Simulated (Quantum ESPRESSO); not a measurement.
# Zn K-edge XANES of ZnGa2S4 (P-42m)

What does one-electron theory with a core hole give for the Zn K edge of ZnGa2S4 (P-42m)?

Main program and level: Quantum ESPRESSO 7.5; X-ray absorption near-edge structure, plane-wave PAW LDA, one-electron final states by a Lanczos continued fraction.

### Step 1. The structure

The structure is tetragonal, space group P-42m (No. 111). Conventional cell: a = 5.195 Å, b = 5.195 Å, c = 5.369 Å, α = 90.00°, β = 90.00°, γ = 90.00°. Ga has 4 S at 2.29 Å nearest. Nearest to Zn lie 4 S at 2.33 Å. Nearest to S lie 2 Ga at 2.29 Å and 1 Zn at 2.33 Å. Farther neighbours and most contacts between anions are not listed.

### Step 2. Ground state of the crystal

The ground state comes first: it tells whether the system has a gap, which decides how the excited electron is treated.

File scf.in:

```
&control
   calculation='scf', prefix='x', pseudo_dir='../pp', outdir='tmp', tprnfor=.true.
/
&system
   ibrav=0, nat=7, ntyp=3, nbnd=38
   ecutwfc=62, ecutrho=410
   occupations='smearing', smearing='mv', degauss=0.015
/
&electrons
   conv_thr=7.0e-08, electron_maxstep=120
   mixing_beta=0.5
/
ATOMIC_SPECIES
Ga 1.0 Ga.lda-dnl-kjpaw.UPF
Zn3 1.0 Zn.lda-dn-kjpaw.UPF
S 1.0 S.lda-nl-kjpaw.UPF
CELL_PARAMETERS angstrom
  5.19452392 0.00000000 0.00000000
  0.00000000 5.19452392 0.00000000
  0.00000000 0.00000000 5.36869414
ATOMIC_POSITIONS crystal
Ga   0.50000000 0.00000000 0.50000000
Ga   0.00000000 0.50000000 0.50000000
Zn3  0.00000000 0.00000000 0.00000000
S    0.73767462 0.26232538 0.75524393
S    0.26232538 0.73767462 0.75524393
S    0.26232538 0.26232538 0.24475607
S    0.73767462 0.73767462 0.24475607
K_POINTS automatic
5 5 5 0 0 0
```

File Ga.lda-dnl-kjpaw.ld1.in:

```
&input
   title='Ga', zed=31., rel=1, iswitch=3, dft='PZ',
   config='[Ar] 4s2 4p1 3d10'
/
&inputp
   file_pseudopw='Ga.lda-dnl-kjpaw.UPF', author='',
   lpaw=.true.,
   pseudotype=3,
   lloc=-1,
   rcloc=1.9,
   which_augfun='PSQ',
   rmatch_augfun_nc=.true.,
   nlcc=.true.,
   new_core_ps=.true.,
   rcore=1.1,
   tm=.true.,
   lgipaw_reconstruction=.true., use_paw_as_gipaw=.true.
/
6
4S  1  0  2.00  0.00  1.30  2.20  0.0
4S  1  0  0.00  6.10  1.30  2.20  0.0
4P  2  1  1.00  0.00  1.30  2.20  0.0
4P  2  1  0.00  6.30  1.30  2.20  0.0
3D  3  2 10.00  0.00  1.30  1.70  0.0
3D  3  2  0.00 -1.30  1.30  1.70  0.0
```

File Zn.lda-dn-kjpaw.ld1.in:

```
&input
   title='Zn', zed=30., rel=1, iswitch=3, dft='PZ',
   config='[Ar] 4s2 4p0.3 3d9.7'
/
&inputp
   file_pseudopw='Zn.lda-dn-kjpaw.UPF', author='',
   lpaw=.true.,
   pseudotype=3,
   lloc=-1,
   rcloc=1.9,
   which_augfun='PSQ',
   rmatch_augfun_nc=.true.,
   nlcc=.true.,
   new_core_ps=.true.,
   rcore=1.0,
   tm=.true.,
   lgipaw_reconstruction=.true., use_paw_as_gipaw=.true.
/
6
4S  1  0  2.00  0.00  1.20  2.20  0.0
4S  1  0  0.00  6.10  1.20  2.20  0.0
4P  2  1  0.30  0.00  1.20  2.20  0.0
4P  2  1  0.00  6.30  1.20  2.20  0.0
3D  3  2  9.70  0.00  1.20  1.70  0.0
3D  3  2  0.00 -0.80  1.20  1.70  0.0
```

File S.lda-nl-kjpaw.ld1.in:

```
&input
   title='S', zed=16., rel=1, iswitch=3, dft='PZ',
   config='[Ne] 3s2 3p4 3d-1'
/
&inputp
   file_pseudopw='S.lda-nl-kjpaw.UPF', author='',
   lpaw=.true.,
   pseudotype=3,
   lloc=2,
   which_augfun='PSQ',
   rmatch_augfun_nc=.true.,
   nlcc=.true.,
   new_core_ps=.true.,
   rcore=1.5,
   tm=.true.,
   lgipaw_reconstruction=.true., use_paw_as_gipaw=.true.
/
5
3S  1  0  2.00  0.00  1.50  1.70  0.0
3S  1  0  0.00  6.00  1.50  1.70  0.0
3P  2  1  4.00  0.00  1.50  1.70  0.0
3P  2  1  0.00  3.00  1.50  1.70  0.0
3D  3  2  0.00  1.50  1.60  1.60  0.0
```

The run is started by

```
$ OMP_NUM_THREADS=1 mpirun --oversubscribe --bind-to none -np 4 pw.x -nk 4 -in scf.in > scf.out
```

The log of the run:

```text
     [... banner and references ...]
using ibrav=0 with symmetry is DISCOURAGED, use correct ibrav instead

     G-vector sticks info
     --------------------

     Using Slab Decomposition

     bravais-lattice index     =            0
     lattice parameter (alat)  =       9.8162  a.u.
     unit-cell volume          =     977.5900 (a.u.)^3
     number of atoms/cell      =            7
     number of atomic types    =            3
     number of electrons       =        62.00
     number of Kohn-Sham states=           38
     kinetic-energy cutoff     =      62.0000  Ry
     charge density cutoff     =     410.0000  Ry
     scf convergence threshold =      7.0E-08
     mixing beta               =       0.5000
     number of iterations used =            8  plain     mixing
     Exchange-correlation= SLA  PZ   NOGX NOGC
                           (   1   1   0   0   0   0   0)

     celldm(1)=   9.816228  celldm(2)=   0.000000  celldm(3)=   0.000000
     celldm(4)=   0.000000  celldm(5)=   0.000000  celldm(6)=   0.000000

     crystal axes: (cart. coord. in units of alat)
               a(1) = (   1.000000   0.000000   0.000000 )
               a(2) = (   0.000000   1.000000   0.000000 )
               a(3) = (   0.000000   0.000000   1.033530 )

     reciprocal axes: (cart. coord. in units 2 pi/alat)
               b(1) = (  1.000000  0.000000  0.000000 )
               b(2) = (  0.000000  1.000000  0.000000 )
               b(3) = (  0.000000  0.000000  0.967558 )

     PseudoPot. #1 for Ga:     Pseudo is Projector augmented-wave + core cor, Zval = 13.0

     PseudoPot. #2 for Zn:     Pseudo is Projector augmented-wave + core cor, Zval = 12.0

     ../pp/S.lda-nl-kjpaw.UPF
     Pseudo is Projector augmented-wave + core cor, Zval =  6.0
     Shape of augmentation charge: PSQ
     Using radial grid of 1151 points,  4 beta functions with:
                l(1) =   0
                l(2) =   0
                l(3) =   1
                l(4) =   1
     Q(r) pseudized with 0 coefficients

     atomic species   valence    mass     pseudopotential
     Ga               13.00     1.00000     Ga( 1.00)
     Zn3              12.00     1.00000     Zn( 1.00)
     S                 6.00     1.00000     S ( 1.00)

      8 Sym. Ops. (no inversion) found

   Cartesian axes

     site n.     atom                  positions (alat units)
         1        Ga     tau(   1) = (   0.5000000   0.0000000   0.5167648  )
         2        Ga     tau(   2) = (   0.0000000   0.5000000   0.5167648  )
         3        Zn3    tau(   3) = (   0.0000000   0.0000000   0.0000000  )
         4        S      tau(   4) = (   0.7376746   0.2623254   0.7805669  )
         5        S      tau(   5) = (   0.2623254   0.7376746   0.7805669  )
         6        S      tau(   6) = (   0.2623254   0.2623254   0.2529626  )
         7        S      tau(   7) = (   0.7376746   0.7376746   0.2529626  )

     number of k points=    18  Marzari-Vanderbilt smearing, width (Ry)=  0.0150
                       cart. coord. in units 2pi/alat
        k(    1) = (   0.0000000   0.0000000   0.0000000), wk =   0.0160000
        k(    2) = (   0.0000000   0.0000000   0.1935116), wk =   0.0320000
        k(    3) = (   0.0000000   0.0000000   0.3870233), wk =   0.0320000
        k(    4) = (   0.0000000   0.2000000   0.0000000), wk =   0.0640000
        k(    5) = (   0.0000000   0.2000000   0.1935116), wk =   0.1280000
[...]
k(   16) = (   0.4000000   0.4000000   0.0000000), wk =   0.0640000
        k(   17) = (   0.4000000   0.4000000   0.1935116), wk =   0.1280000
        k(   18) = (   0.4000000   0.4000000   0.3870233), wk =   0.1280000

     Dense  grid:   137205 G-vectors     FFT dimensions: (  64,  64,  72)

     Smooth grid:    64519 G-vectors     FFT dimensions: (  50,  50,  54)

     Initial potential from superposition of free atoms

     starting charge      61.9927, renormalised to      62.0000
     Starting wfcs are   43 randomized atomic wfcs
     Checking if some PAW data can be deallocated...

     per-process dynamical memory:   115.7 Mb

     Self-consistent Calculation

     iteration #  1     ecut=    62.00 Ry     beta= 0.50
     Davidson diagonalization with overlap
     ethr =  1.00E-02,  avg # of iterations =  4.1

     Threshold (ethr) on eigenvalues was too large:
     Diagonalizing with lowered threshold

     Davidson diagonalization with overlap
     ethr =  4.11E-04,  avg # of iterations =  2.0

     total energy              =   -1038.68223864 Ry
     estimated scf accuracy    <       0.24970851 Ry

     iteration #  2     ecut=    62.00 Ry     beta= 0.50
     Davidson diagonalization with overlap
     ethr =  4.03E-04,  avg # of iterations =  2.0

     total energy              =   -1038.73526995 Ry
     estimated scf accuracy    <       0.03610987 Ry

     iteration #  3     ecut=    62.00 Ry     beta= 0.50
     Davidson diagonalization with overlap
     ethr =  5.82E-05,  avg # of iterations =  4.9

     total energy              =   -1038.74114541 Ry
     estimated scf accuracy    <       0.00472944 Ry

     iteration #  4     ecut=    62.00 Ry     beta= 0.50
     Davidson diagonalization with overlap
     ethr =  7.63E-06,  avg # of iterations =  7.4

     total energy              =   -1038.74143840 Ry
     estimated scf accuracy    <       0.00070570 Ry

     iteration #  5     ecut=    62.00 Ry     beta= 0.50
     Davidson diagonalization with overlap
     ethr =  1.14E-06,  avg # of iterations =  3.8

     total energy              =   -1038.74152632 Ry
     estimated scf accuracy    <       0.00006599 Ry

     iteration #  6     ecut=    62.00 Ry     beta= 0.50
     Davidson diagonalization with overlap
     ethr =  1.06E-07,  avg # of iterations =  2.7

     total energy              =   -1038.74154159 Ry
     estimated scf accuracy    <       0.00000148 Ry

     iteration #  7     ecut=    62.00 Ry     beta= 0.50
     Davidson diagonalization with overlap
     ethr =  2.38E-09,  avg # of iterations =  5.1

     total energy              =   -1038.74154273 Ry
     estimated scf accuracy    <       0.00000032 Ry

     iteration #  8     ecut=    62.00 Ry     beta= 0.50
     Davidson diagonalization with overlap
     ethr =  5.10E-10,  avg # of iterations =  2.0

     End of self-consistent calculation

          k = 0.0000 0.0000 0.0000 (  8081 PWs)   bands (ev):

    -9.2667  -9.2542  -9.2542  -9.0722  -9.0722  -9.0252  -9.0030  -8.9965
    -8.9888  -8.9508  -8.1755  -6.1663  -6.0512  -6.0512  -1.7011  -0.8993
    -0.8124  -0.7700  -0.7700  -0.4980  -0.3368   1.8268   2.0144   2.6225
     2.6225   3.2756   3.2756   3.7517   5.1621   5.2917   5.2917   7.1242
     7.9679   8.1559   8.3269   8.3269   8.7181  11.5656

     [... bands of 17 further k-points ...]

     the Fermi energy is     6.2276 ev

!    total energy              =   -1038.74154276 Ry
     total all-electron energy =    -14536.163411 Ry
     estimated scf accuracy    <       0.00000003 Ry
     smearing contrib. (-TS)   =       0.00000000 Ry
     internal energy E=F+TS    =   -1038.74154277 Ry

     The total energy is F=E-TS. E is the sum of the following terms:
     one-electron contribution =    -341.37404348 Ry
     hartree contribution      =     223.40658319 Ry
     xc contribution           =    -152.35927730 Ry
     ewald contribution        =    -301.61538295 Ry
     one-center paw contrib.   =    -466.79942222 Ry

     convergence has been achieved in   8 iterations

     Forces acting on atoms (cartesian axes, Ry/au):

     atom    1 type  1   force =     0.00000000    0.00000000    0.00000000
     atom    2 type  1   force =     0.00000000    0.00000000    0.00000000
     atom    3 type  2   force =     0.00000000    0.00000000    0.00000000
     atom    4 type  3   force =     0.00102036   -0.00102036    0.00315397
     atom    5 type  3   force =    -0.00102036    0.00102036    0.00315397
     atom    6 type  3   force =    -0.00102036   -0.00102036   -0.00315397
     atom    7 type  3   force =     0.00102036    0.00102036   -0.00315397

     Total force =     0.006937     Total SCF correction =     0.000190

     XML data file, charge density, pseudopotentials, collected wavefunctions

=------------------------------------------------------------------------------=
   JOB DONE.
=------------------------------------------------------------------------------=
```

Wall time 24 s (4 MPI ranks of AMD EPYC 7B13 (Zen 3), shared host); peak memory 0.27 GiB.

Absorbing atoms carry a label of their own (element plus a letter or digit), as the spectrum program needs them as separate species.

The mesh shows a gap of 1.83 eV, so the hole is first treated in a charged cell, without the excited electron.

### Step 3. Spectrum without a core hole, Zn atom 3

This cheap baseline ignores the attraction of the hole: it shows the absorber's empty states as they are in the ground state.

The absorber has 4 S at 2.33 Å (tetrahedral, site symmetry -42m).

File xspectra.in:

```
&input_xspectra
   calculation='xanes_dipole', edge='K'
   prefix='x', outdir='tmp', xiabs=2, xe0=6.2079
   xonly_plot=.false., x_save_file='xanes.sav'
   xniter=3000, xcheck_conv=20, xerror=0.005
   xcoordcrys=.false., xepsilon(1)=1, xepsilon(2)=0, xepsilon(3)=0
/
&plot
   xnepoint=413, xemin=-10, xemax=45, terminator=.true., cut_occ_states=.true.
   xgamma=0.4
/
&pseudos
   filecore='../Zn.wfc'
/
&cut_occ
   cut_desmooth=0.1, cut_stepl=0.05, cut_stepu=0.05, cut_ierror=1e-5
/
4 4 4 0 0 0
```

The run is started by

```
$ OMP_NUM_THREADS=1 mpirun --oversubscribe --bind-to none -np 4 xspectra.x -nk 4 -in xspectra.in > xspectra.out
```

The log of the run:

```text
     [... banner and references ...]
Reading input_file

     calculation: xanes_dipole

     xepsilon  [cartesian coordinates]:   1.000000   0.000000   0.000000

     xonly_plot: FALSE
        => complete calculation: Lanczos + spectrum plot

     filecore (core-wavefunction file): ../Zn.wfc

     main plot parameters:
        cut_occ_states: TRUE
        gamma_mode:  constant
        -> using xgamma [eV]:  0.40
        xemin [eV]: -10.00
        xemax [eV]:  45.00
        xnepoint:  413
        xe0 [eV]:   6.207900 (energy zero read in input file)

[...]
Results of STEP 1 successfully written in x_save_file
     x_save_file name:
     ->  xanes.sav
     x_save_file version:  2

     ... End STEP 1 ...

     ... Begin STEP 2 ...

     The spectrum is calculated using the following parameters:
        xe0 [eV]:    6.2079
        the occupied states are elimintate from the spectrum
        xemin [eV]: -10.00
        xemax [eV]:  45.00
        xnepoint:  413
        constant broadening parameter [eV]:    0.400
        Core level energy [eV]:  -9659.
         (from electron binding energy of neutral atoms in X-ray data booklet)

     Cross-section successfully written in xanes.dat

     ... End STEP 2 ...

                                END JOB XSpectra
```

Run time: 70 s. Hardware: 4 MPI ranks; peak memory 0.19 GiB.

The core hole lives too briefly for so narrow a line (tabulated full width 1.7 eV). The run keeps xgamma small, and the tables are broadened afterwards: Lorentzian half width 0.83 eV up to 4 eV, rising linearly to 1.75 eV at 25 eV (not a setting of the program: the run's 0.4 eV curve was folded afterwards with a further Lorentzian).

The Zn K spectrum, Zn atom 3, no core hole (energy from the lowest empty level; intensity scaled to a mean of 1 over the first 20 eV; folded afterwards to Lorentzian half width 0.83 eV up to 4 eV, rising linearly to 1.75 eV at 25 eV; the points at xe0, where the cut of filled states can leave a spike, are interpolated; polarised curves are means over the symmetry-equivalent atoms):

```csv
E (eV),isotropic,ε ⊥ c,ε ∥ c
-2.0,0.08,0.08,0.08
-1.5,0.09,0.10,0.08
-1.0,0.11,0.11,0.09
-0.5,0.12,0.13,0.11
0.0,0.15,0.16,0.13
0.5,0.19,0.21,0.15
1.0,0.26,0.30,0.19
1.5,0.34,0.39,0.24
2.0,0.43,0.49,0.31
2.5,0.51,0.56,0.39
3.0,0.58,0.62,0.50
3.5,0.70,0.71,0.68
4.0,0.88,0.84,0.98
4.5,1.11,0.99,1.36
5.0,1.35,1.16,1.74
5.5,1.44,1.26,1.81
6.0,1.32,1.24,1.49
6.5,1.13,1.13,1.14
7.0,1.02,1.08,0.91
7.5,1.03,1.14,0.80
8.0,1.07,1.22,0.77
8.5,1.05,1.19,0.77
9.0,1.01,1.13,0.78
9.5,1.00,1.10,0.82
10.0,1.02,1.08,0.92
10.5,1.05,1.05,1.05
11.0,1.07,1.03,1.14
11.5,1.09,1.03,1.21
12.0,1.13,1.07,1.25
12.5,1.15,1.10,1.26
13.0,1.17,1.13,1.26
13.5,1.19,1.16,1.26
14.0,1.20,1.18,1.24
14.5,1.18,1.17,1.21
15.0,1.15,1.13,1.18
15.5,1.13,1.10,1.18
16.0,1.13,1.09,1.19
16.5,1.13,1.11,1.18
17.0,1.15,1.14,1.18
17.5,1.18,1.18,1.18
18.0,1.21,1.21,1.20
18.5,1.22,1.22,1.21
19.0,1.21,1.22,1.20
19.5,1.20,1.21,1.17
20.0,1.17,1.19,1.11
20.5,1.13,1.17,1.07
21.0,1.11,1.14,1.04
21.5,1.10,1.13,1.05
22.0,1.09,1.11,1.06
22.5,1.09,1.10,1.07
23.0,1.09,1.10,1.07
23.5,1.09,1.10,1.06
24.0,1.09,1.10,1.07
24.5,1.09,1.10,1.08
25.0,1.10,1.10,1.10
25.5,1.11,1.10,1.12
26.0,1.11,1.11,1.12
26.5,1.12,1.12,1.12
27.0,1.13,1.13,1.13
27.5,1.15,1.15,1.16
28.0,1.18,1.17,1.20
28.5,1.22,1.20,1.25
29.0,1.25,1.23,1.29
29.5,1.28,1.25,1.33
30.0,1.29,1.26,1.34
30.5,1.29,1.27,1.33
31.0,1.27,1.26,1.29
31.5,1.24,1.25,1.24
32.0,1.20,1.22,1.17
```

Main maxima below 30 eV (height): 5.4 eV (1.44), 8.0 eV (1.07), 13.9 eV (1.20) and 18.6 eV (1.22). A K edge sees empty p states on the absorber.

### Step 4. Supercell without a hole, the energy reference

The photon energy needs a difference of total energies, so the cell and mesh of the coming hole run are first run without a hole.

File scf.in:

```
&control
   calculation='scf', prefix='x', pseudo_dir='../pp', outdir='tmp', tprnfor=.true.
/
&system
   ibrav=0, nat=14, ntyp=3, nbnd=66
   ecutwfc=62, ecutrho=410
   occupations='fixed'
/
&electrons
   conv_thr=1.4e-07, electron_maxstep=120
   mixing_beta=0.5
/
ATOMIC_SPECIES
Ga 1.0 Ga.lda-dnl-kjpaw.UPF
Zn 1.0 Zn.lda-dn-kjpaw.UPF
S 1.0 S.lda-nl-kjpaw.UPF
CELL_PARAMETERS angstrom
  -5.19452392 5.19452392 0.00000000
  -5.19452392 -5.19452392 0.00000000
  5.19452392 0.00000000 5.36869414
ATOMIC_POSITIONS crystal
Ga   0.00000000 0.00000000 0.50000000
Ga   0.50000000 0.50000000 0.50000000
Ga   0.50000000 0.00000000 0.50000000
Ga   0.00000000 0.50000000 0.50000000
Zn   0.00000000 0.00000000 0.00000000
Zn   0.50000000 0.50000000 0.00000000
S    0.13994735 0.87762197 0.75524393
S    0.63994734 0.37762197 0.75524393
S    0.61529658 0.87762197 0.75524393
S    0.11529659 0.37762197 0.75524393
S    0.12237803 0.86005266 0.24475607
S    0.62237803 0.36005265 0.24475607
S    0.12237803 0.38470342 0.24475607
S    0.62237803 0.88470342 0.24475607
K_POINTS automatic
4 4 4 0 0 0
```

The run is started by

```
$ OMP_NUM_THREADS=1 mpirun --oversubscribe --bind-to none -np 4 pw.x -nk 4 -in scf.in > scf.out
```

The log of the run:

```text
     [... banner and references ...]
[banner, memory and clock lines left out]
Found identity + ( -0.5000 -0.5000  0.0000) symmetry
     This is a supercell, fractional translations are disabled
     using ibrav=0 with symmetry is DISCOURAGED, use correct ibrav instead

     G-vector sticks info

     bravais-lattice index     =            0
     lattice parameter (alat)  =      13.8822  a.u.
     unit-cell volume          =    1955.1801 (a.u.)^3
     number of atoms/cell      =           14
[...]
Forces acting on atoms (cartesian axes, Ry/au):

     atom    1 type  1   force =    -0.00000000   -0.00003174    0.00000000
     atom    2 type  1   force =     0.00000000    0.00003174   -0.00000000
     atom    3 type  1   force =    -0.00003174   -0.00000000    0.00000000
[...]
atom   13 type  3   force =     0.00101816    0.00101816   -0.00312037
     atom   14 type  3   force =     0.00101846    0.00101846   -0.00311992

     Total force =     0.009720     Total SCF correction =     0.000363

     XML data file, charge density, pseudopotentials, collected wavefunctions
[key lines of the parts left out:]
!    total energy              =   -2077.48286302 Ry
convergence has been achieved in   8 iterations
```

The job ended after 87 s (4 MPI ranks; peak memory 0.52 GiB; 5.8 min of CPU time).

Reference energy: -395549.154 eV with the cores included.

(Continued in part 2 of 4.)

[Banner, clock and machine lines of the logs are left out without a mark of their own.]

[Logs are printed without paths, hosts, clocks, repeated set-up lines and the standing remarks that a program may print on its own settings, such as how far it seeks lower states.]

[Hosts, paths, dates, database ids (printed as entryN), source tags and the programs' standing remarks are cut or masked in the printed files.]

[Lists of maxima count a maximum above −3 eV only where it reaches 4 % of the highest in the window and stands out from its surroundings by 2 % of it (1.5 % where it reaches 55 %); shoulders and weaker maxima are passed over, and of the rest the first, up to two pre-edge ones and the few strongest are named.]
